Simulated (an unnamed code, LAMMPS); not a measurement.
## Glassy 75SiO2-25K2O (mol %) (60 atoms) in motion

Wanted: a short trajectory of glassy 75SiO2-25K2O (mol %) (60 atoms) with its pair distributions.

Method: Kohn-Sham DFT, revPBE, PAW (set soft_2), plane waves, in the unnamed code.

### 1. The structure

The cell holds 60 atoms: 15 Si, 10 K and 35 O. Cell: a = 9.950 Å, b = 9.950 Å, c = 9.950 Å, α = 90.0°, β = 90.0°, γ = 90.0°. 60 atoms (15 Si, 10 K, 35 O) placed at random at 2.39 g/cm³, melted at 4000 K for 10 ps at fixed volume with the Morse and Coulomb pair potential with partial charges (Pedone, Malavasi, Menziani, Cormack and Segre, J. Phys. Chem. B 110, 11780 (2006)). Quenched from 4000 K to 300 K at 50 K/ps and fixed volume, held 10 ps at zero pressure.

Before any run, some limits are plain. The quench rate of 50 K/ps far exceeds what a furnace or splat quench reaches, so expect more defects and frozen-in strain than in a real sample. The starting topology of bonds comes from the classical model. Only the Γ point is sampled, in a cell whose shortest periodic width is 10 Å.

### 2. Making the structure

A classical potential makes the cell.

This step: classical MD, Morse and Coulomb pair potential with partial charges (Pedone, Malavasi, Menziani, Cormack and Segre, J. Phys. Chem. B 110, 11780 (2006)) (LAMMPS 22 Jul 2025 - Update 4).

Contents of in.lmp:

```
# melt-quench of Si15K10O35
units metal
atom_style charge
boundary p p p
region box block 0 9.8477 0 9.8477 0 9.8477
create_box 3 box
mass 1 28.0850   # Si
mass 2 39.0983   # K
mass 3 15.9990   # O
create_atoms 1 random 15 29685 NULL overlap 1.5 maxtry 2000
create_atoms 2 random 10 29692 NULL overlap 1.5 maxtry 2000
create_atoms 3 random 35 29699 NULL overlap 1.5 maxtry 2000
pair_style hybrid/overlay pedone 5.5 coul/long 8.0
pair_coeff * * coul/long
pair_coeff 1 3 pedone 0.340554 2.006700 2.100000 1   # Si-O
pair_coeff 2 3 pedone 0.011612 2.062605 3.305308 5   # K-O
pair_coeff 3 3 pedone 0.042395 1.379316 3.618701 22   # O-O
set type 1 charge 2.4
set type 2 charge 0.6
set type 3 charge -1.2
kspace_style pppm 1.0e-4
neigh_modify delay 0 every 1 check yes
thermo_style custom step time temp pe press density
thermo_modify norm yes
timestep 0.002
thermo 100
min_style cg
minimize 1e-4 1e-4 200 2000
reset_timestep 0
velocity all create 4000 29686 mom yes dist gaussian
fix lim all nve/limit 0.05
fix lan all langevin 4000 4000 0.2 29687 zero yes
thermo 500
run 1000 post no
# [... 7 lines left out ...]
fix md all nvt temp 4000 300 0.2
run 37000 post no
unfix md
thermo 1666
fix md all npt temp 300 300 0.2 iso 0 0 2
run 5000 post no
unfix md
write_dump all custom glass.dump id type xs ys zs modify sort id
```

On the command line:

```bash
$ lmp -in in.lmp -log none -nocite
```

Numbers of over 12 decimals in the logs are rounded to 6 here.

What it wrote:

```text
LAMMPS (22 Jul 2025 - Update 4)
Created orthogonal box = (0 0 0) to (9.8477 9.8477 9.8477)
Created 15 atoms
Created 10 atoms
Created 35 atoms
PPPM initialization ...
  G vector (1/distance) = 0.37482116
  grid = 10 10 10
  estimated relative force accuracy = 7.2717307e-05
   Step          Time           Temp          PotEng         Press         Density
         0   0              0             -2.1518606      783413.74      2.3859939
        87   0.174          0             -13.973987     -2670.3595      2.3859939
87 steps with 60 atoms
Minimization stats:
  Stopping criterion = energy tolerance
  Energy initial, next-to-last, final =
     -2.15186060899816  -13.9726238655332  -13.9739869024215
  Force two-norm initial, final = 286.16843 1.8536605
  Iterations, force evaluations = 87 115
   Step          Time           Temp          PotEng         Press         Density
[... 7 lines left out ...]
      2499   4.998          4415.2134     -13.635178      44884.05       2.3859939
      3332   6.664          3746.8271     -13.566771      14763.479      2.3859939
      4165   8.33           4131.6584     -13.513428      25789.828      2.3859939
      4998   9.996          4515.325      -13.48247       53599.731      2.3859939
      5831   11.662         3662.3031     -13.529094      52041.307      2.3859939
[... 1 line left out ...]
5000 steps with 60 atoms
   Step          Time           Temp          PotEng         Press         Density
[... 12 lines left out ...]
37000 steps with 60 atoms
   Step          Time           Temp          PotEng         Press         Density
[... 1 line left out ...]
     43316   86.632         257.09068     -14.124112     -286.0863       2.3694005
     44982   89.964         300.95773     -14.119697     -290.73858      2.3906293
     46648   93.296         315.9761      -14.107246     -5676.9415      2.2959487
     48000   96             330.45579     -14.108364     -10093.792      2.3129645
5000 steps with 60 atoms
```

Hardware: 1 thread of Intel Xeon at 2.80GHz (Skylake/Cascade Lake), shared host.

### 3. Single point at the start

A single point comes first, to see the forces before anything moves.

Contents of input.yaml:

```yaml
crystal:
  lattice:
    - [9.95027, 0.0, 0.0]
    - [0.0, 9.95027, 0.0]
    - [0.0, 0.0, 9.95027]
  atoms:
    - { symbol: Si, position: [0.87361, 0.64111, 0.62669] }
    - { symbol: Si, position: [0.02383, 0.8794, 0.75073] }
    - { symbol: Si, position: [0.32282, 0.24967, 0.39574] }
    - { symbol: Si, position: [0.23637, 0.01093, 0.59742] }
    - { symbol: Si, position: [0.2028, 0.8221, 0.35196] }
    - { symbol: Si, position: [0.81454, 0.90819, 0.98871] }
    - { symbol: Si, position: [0.52496, 0.01564, 0.75552] }
    - { symbol: Si, position: [0.68146, 0.86465, 0.51622] }
    - { symbol: Si, position: [0.41237, 0.90897, 0.02365] }
    - { symbol: Si, position: [0.71613, 0.54403, 0.1878] }
    - { symbol: Si, position: [0.19551, 0.67853, 0.94514] }
    - { symbol: Si, position: [0.4973, 0.77567, 0.28647] }
    - { symbol: Si, position: [0.21092, 0.09379, 0.15117] }
    - { symbol: Si, position: [0.98236, 0.7039, 0.17058] }
    - { symbol: Si, position: [0.68628, 0.63632, 0.89141] }
    - { symbol: K, position: [0.55188, 0.46729, 0.50377] }
    - { symbol: K, position: [0.75596, 0.2834, 0.92058] }
    - { symbol: K, position: [0.62592, 0.12992, 0.23684] }
    - { symbol: K, position: [0.01989, 0.37892, 0.35563] }
    - { symbol: K, position: [0.44293, 0.37402, 0.86423] }
    - { symbol: K, position: [0.73441, 0.22253, 0.56613] }
    - { symbol: K, position: [0.14212, 0.30098, 0.84879] }
    - { symbol: K, position: [0.22928, 0.58977, 0.58147] }
    - { symbol: K, position: [0.3429, 0.49509, 0.1638] }
    - { symbol: K, position: [0.90531, 0.09656, 0.25383] }
    - { symbol: O, position: [0.5516, 0.6039, 0.82126] }
    - { symbol: O, position: [0.33437, 0.73379, 0.31125] }
    - { symbol: O, position: [0.55716, 0.83661, 0.419] }
    - { symbol: O, position: [0.7818, 0.97062, 0.44503] }
    - { symbol: O, position: [0.70701, 0.39713, 0.2534] }
    - { symbol: O, position: [0.24088, 0.54835, 0.88068] }
    - { symbol: O, position: [0.75952, 0.04754, 0.02415] }
    - { symbol: O, position: [0.59116, 0.64617, 0.24449] }
    - { symbol: O, position: [0.91672, 0.83998, 0.10062] }
    - { symbol: O, position: [0.97305, 0.76664, 0.63928] }
    - { symbol: O, position: [0.63256, 0.93714, 0.65181] }
    - { symbol: O, position: [0.86244, 0.607, 0.2135] }
    - { symbol: O, position: [0.19945, 0.95246, 0.245] }
    - { symbol: O, position: [0.23458, 0.14359, 0.49527] }
    - { symbol: O, position: [0.56638, 0.16327, 0.76818] }
    - { symbol: O, position: [0.90354, 0.92366, 0.85064] }
    - { symbol: O, position: [0.2755, 0.20647, 0.24349] }
    - { symbol: O, position: [0.4951, 0.9375, 0.88869] }
    - { symbol: O, position: [0.81158, 0.62428, 0.78394] }
    - { symbol: O, position: [0.92568, 0.50629, 0.57058] }
    - { symbol: O, position: [0.48015, 0.89061, 0.17241] }
    - { symbol: O, position: [0.46939, 0.20966, 0.41865] }
    - { symbol: O, position: [0.38037, 0.01769, 0.67756] }
    - { symbol: O, position: [0.06467, 0.74528, 0.30506] }
    - { symbol: O, position: [0.12275, 0.78026, 0.83778] }
    - { symbol: O, position: [0.71181, 0.77684, 0.96265] }
    - { symbol: O, position: [0.31583, 0.77484, 0.00799] }
    - { symbol: O, position: [0.10599, 0.00152, 0.69125] }
    - { symbol: O, position: [0.74736, 0.71923, 0.54703] }
    - { symbol: O, position: [0.321, 0.04292, 0.04101] }
    - { symbol: O, position: [0.22468, 0.88407, 0.4947] }
    - { symbol: O, position: [0.7014, 0.53854, 0.01929] }
    - { symbol: O, position: [0.30003, 0.40495, 0.41432] }
    - { symbol: O, position: [0.08473, 0.16104, 0.09653] }
    - { symbol: O, position: [0.09215, 0.65268, 0.06762] }
kpoints:
  mp_grid: { grid: [1, 1, 1] }
hamiltonian:
  xc: revpbe
scf:
  occupations: { method: gaussian, width: 0.05 }
output:
  forces: true
```

On the command line:

```bash
$ dft run input.yaml --threads 4 --pin off --max-ram 8192MiB --backend cpu --events-out ev --progress --plain --runs-dir out
```

What it wrote:

```text
Engine: dft, aarch64-unknown-linux-gnu
Pseudopotentials: kind: paw
Pseudopotential: Si, paw, valence charge 4, recommended cutoff 420 eV (normal), Si.paw
Pseudopotential: K, paw, valence charge 9, recommended cutoff 420 eV (normal), K.paw
Pseudopotential: O, paw, valence charge 6, recommended cutoff 420 eV (normal), O.paw
Functional definition: revPBE
  parameter kappa = 1.245
  parameter beta = 0.066725
  exchange = pbe_x(kappa = kappa, mu = beta*pi^2/3)
  correlation = pbe_c(beta = beta)
Crystal: 60 atoms, lattice volume = 985.155 Å³
Basis set: ecut = 420 eV, 19309 PW (Γ), exchange–correlation on 144×144×144 points (8 copies of the dense FFT grid, shifted against one another)
Bands: 240, of which v1, the nominal top of the filled ones, is band 180 counted from 1 (179 counted from 0)
Symmetry: 1 space group operations
Space group: P1 (ITA 1), of the structure as read, at distance tolerance 1.0e-4 Å
k-points: 1
Non-local potential: Si, projectors of the file, l = 0: 2, l = 1: 2, l = 2: 2
Non-local potential: K, projectors of the file, l = 0: 3, l = 1: 2, l = 2: 2
Non-local potential: O, projectors of the file, l = 0: 2, l = 1: 2, l = 2: 1
PAW form: soft (Blöchl's): semilocal exchange-correlation on the pseudo side does not see the compensation charge
PAW frozen core: Si, regenerated for the run's functional, and the local potential with it (the file was generated under x = pbe(κ = 0.804, μ = 0.219515), c = pbe(β = 0.066725))
PAW frozen core: K, regenerated for the run's functional, and the local potential with it (the file was generated under x = pbe(κ = 0.804, μ = 0.219515), c = pbe(β = 0.066725))
PAW frozen core: O, regenerated for the run's functional, and the local potential with it (the file was generated under x = pbe(κ = 0.804, μ = 0.219515), c = pbe(β = 0.066725))
PAW one-centre angular grid: Si, 110 points (default); XC on 64 Gauss nodes
PAW one-centre angular grid: K, 110 points (default); XC on 64 Gauss nodes
PAW one-centre angular grid: O, 110 points (default); XC on 64 Gauss nodes
Initial density: superposition of atomic densities (neutral atoms: chi_scale 0, normalization atom), corrected by the library's trained network
Initial wavefunctions: pseudopotential atomic-orbital guess
Functional: x = revpbe(κ = 1.245, μ = 0.219515), c = pbe(β = 0.066725)
SCF iter   1: F=—  HF=-44940.825171 eV  |F-HF|=—  |Δ(HF+E_count)|=         —  Δρ=3.63e-3  dr2=1.66e-1  ethr=1.77e-3  ⟨swp⟩=6.0  Hψ=1132  notcnv=0  defer=50
preconditioner: auto → Resta (q_TF=auto, 2.307 Å⁻¹)  ε∞=3.0  [insulator: Δε(μ)=2.757 eV  Ē_g=15.512 eV  σ=0.050 eV  W_gap=1.00  n_scr=202 (ndim 8)  ℏωp=21.8 eV  f_vac=0.177  D(μ)=0.00/eV (n_scr^D=0)  ε∞_Penn≈3.0]
SCF iter   2: F=—  HF=-44940.800606 eV  |F-HF|=—  |Δ(HF+E_count)|=   2.46e-2  Δρ=1.91e-3  dr2=3.17e-2  ethr=4.60e-5  ⟨swp⟩=2.0  Hψ=428  notcnv=0  defer=54
SCF iter   3: F=—  HF=-44940.801886 eV  |F-HF|=—  |Δ(HF+E_count)|=   1.28e-3  Δρ=7.64e-4  dr2=9.48e-3  ethr=8.81e-6  ⟨swp⟩=2.0  Hψ=335  notcnv=0  defer=22
automatic band count: iteration 3 solves 208 bands in place of 240: the levels show a gap, and the empty bands left out lie too high to hold charge; the band table lists the bands solved (type scf.n_extra_bands for more)
SCF iter   4: F=—  HF=-44940.802106 eV  |F-HF|=—  |Δ(HF+E_count)|=   2.20e-4  Δρ=3.13e-4  dr2=1.03e-3  ethr=2.63e-6  ⟨swp⟩=2.0  Hψ=336  notcnv=0  defer=22
SCF iter   5: F=—  HF=-44940.802217 eV  |F-HF|=—  |Δ(HF+E_count)|=   1.11e-4  Δρ=1.37e-4  dr2=2.01e-4  ethr=2.85e-7  ⟨swp⟩=2.0  Hψ=329  notcnv=0  defer=22
SCF iter   6: F=—  HF=-44940.802336 eV  |F-HF|=—  |Δ(HF+E_count)|=   1.19e-4  Δρ=4.90e-5  dr2=2.33e-5  ethr=5.59e-8  ⟨swp⟩=2.0  Hψ=331  notcnv=0  defer=22
SCF iter   7: F=—  HF=-44940.803836 eV  |F-HF|=—  |Δ(HF+E_count)|=   1.50e-3  Δρ=2.06e-5  dr2=3.79e-6  ethr=6.48e-9  ⟨swp⟩=2.0  Hψ=380  notcnv=0  defer=22
SCF iter   8: F=—  HF=-44940.803839 eV  |F-HF|=—  |Δ(HF+E_count)|=   2.16e-6  Δρ=5.73e-6  dr2=3.78e-7  ethr=1.05e-9  ⟨swp⟩=2.0  Hψ=332  notcnv=0  defer=22
SCF iter   9: F=—  HF=-44940.803839 eV  |F-HF|=—  |Δ(HF+E_count)|=   6.05e-7  Δρ=3.72e-6  dr2=1.15e-7  ethr=2.78e-11  ⟨swp⟩=5.0  Hψ=728  notcnv=0
SCF iter  10: F=-44940.803839 eV  HF=-44940.803839 eV  |F-HF|=1.05e-8  |Δ(HF+E_count)|=   2.55e-8  Δρ=9.08e-7  dr2=8.79e-9  ethr=2.78e-11  ⟨swp⟩=4.0  Hψ=666  notcnv=0
SCF 1 converged in 10 iterations: F = -44940.803839 eV  dr2 = 8.79e-9
  greatest PAW one-centre occupation: 0.988 electrons in one spin orbital (limit 2), on the K atom at site 17 (counted from 0), in its partial waves of l = 0
SCF converged after 10 iterations
Free energy (F): -44940.803839 eV
Harris-Foulkes:  -44940.803839 eV  (|F-HF|=1.05e-8)
Internal energy: -44940.803839 eV  (E = F + TS)
E sigma→0 (E₀):  -44940.803839 eV
Fermi energy:    5.274904 eV
--- Per-component energies (eV) ---
  E_band       = -2125.223251
  E_kinetic    = 9491.366528
  E_local      = -25742.239177  (includes V_loc(G=0)·N_el)
  E_nonlocal   = 2138.844932
  E_hartree    = 9642.734801
  E_xc         = -4822.465773
  E_vxc        = -5708.154862  (∫ρ·V_xc dr)
  E_paw        = -21165.840861  (= ΣΔE_a)
  E_vpaw       = -1590.599594  (= ΣTr[D̂ρ^β])
  E_aug_tail   = 0.088824  (compensation charges beyond the density's cutoff)
  E_ewald      = -14482.106106
  E_core_change = -1.187010  (= ΣΔE_core)
  E_smearing   = -0.000000  (= −TS)
  E_closure    = -0.000000  (closes the sum)
  Σ components = -44940.803839   (vs F -44940.803839, Δ=0.00e0)
--- Forces (eV/Å), atoms counted from 1 ---
  atom   1  Si    -3.39905835     1.73209195     2.08048229
  atom   2  Si    -1.84525304    -4.35913639     2.18917189
  atom   3  Si     0.09539361    -1.87261013     0.58926138
  atom   4  Si     3.35722235     2.00619619    -1.76990697
  atom   5  Si    -0.68989224     2.79074538    -4.83179908
  atom   6  Si     0.34175257    -3.28760733    -1.09808282
  atom   7  Si     0.57797834    -1.28187740    -3.33539914
  atom   8  Si     3.21573336     1.87273139     0.14832059
  atom   9  Si    -1.70913972    -1.14249012    -0.49308725
  atom  10  Si    -1.43643825    -0.97535016    -1.00318263
  atom  11  Si    -0.22742633     4.54769273    -0.63937592
  atom  12  Si    -0.41039139    -0.32554850    -0.75053598
  atom  13  Si     1.22081492    -3.21567137     1.28238665
  atom  14  Si    -1.11164228     3.58299258    -0.74812166
[...]
atom  59  O     -2.78891024     1.40026504    -2.10607166
  atom  60  O      0.07617068    -2.01959835     0.44403968
  max |Σ_I F_I| component: 3.52e-5 eV/Å
```

Run time: 11 s. Hardware: 4 threads of Arm Neoverse N1, shared host; peak memory 1 GiB; 39 s of CPU time.

In the SCF lines HF is the Harris–Foulkes energy and dr2 the Hartree energy of the density residual, in eV; the loop may stop once dr2 is under the threshold and the program's other checks hold. Hψ counts applications of the Hamiltonian.

The run gave:

* free energy: -44940.8038 eV
* free energy per atom: -749.0134 eV/atom
* SCF cycles: 10
* r.m.s. force component: 1.533 eV/Å
* longest force: 5.622 eV/Å
* Fermi energy: 5.275 eV

The r.m.s. force component of 1.5 eV/Å sets the starting point.

Length of the force by element:

```
element  coordination  atoms  mean length of the force (eV/Å)  spread  least  most
      K           all     10                            0.664   0.277  0.201  1.06
      O           all     35                             2.24    1.05  0.209  4.41
     Si           all     15                             3.46    1.27  0.915  5.62
```

(Continued in part 2 of 3.)

[Logs are printed without paths, hosts, clocks, repeated set-up lines and the standing remarks that a program may print on its own settings, such as how far it seeks lower states.]

[Hosts, paths, dates, database ids (printed as entryN), source tags and the programs' standing remarks are cut or masked in the printed files.]
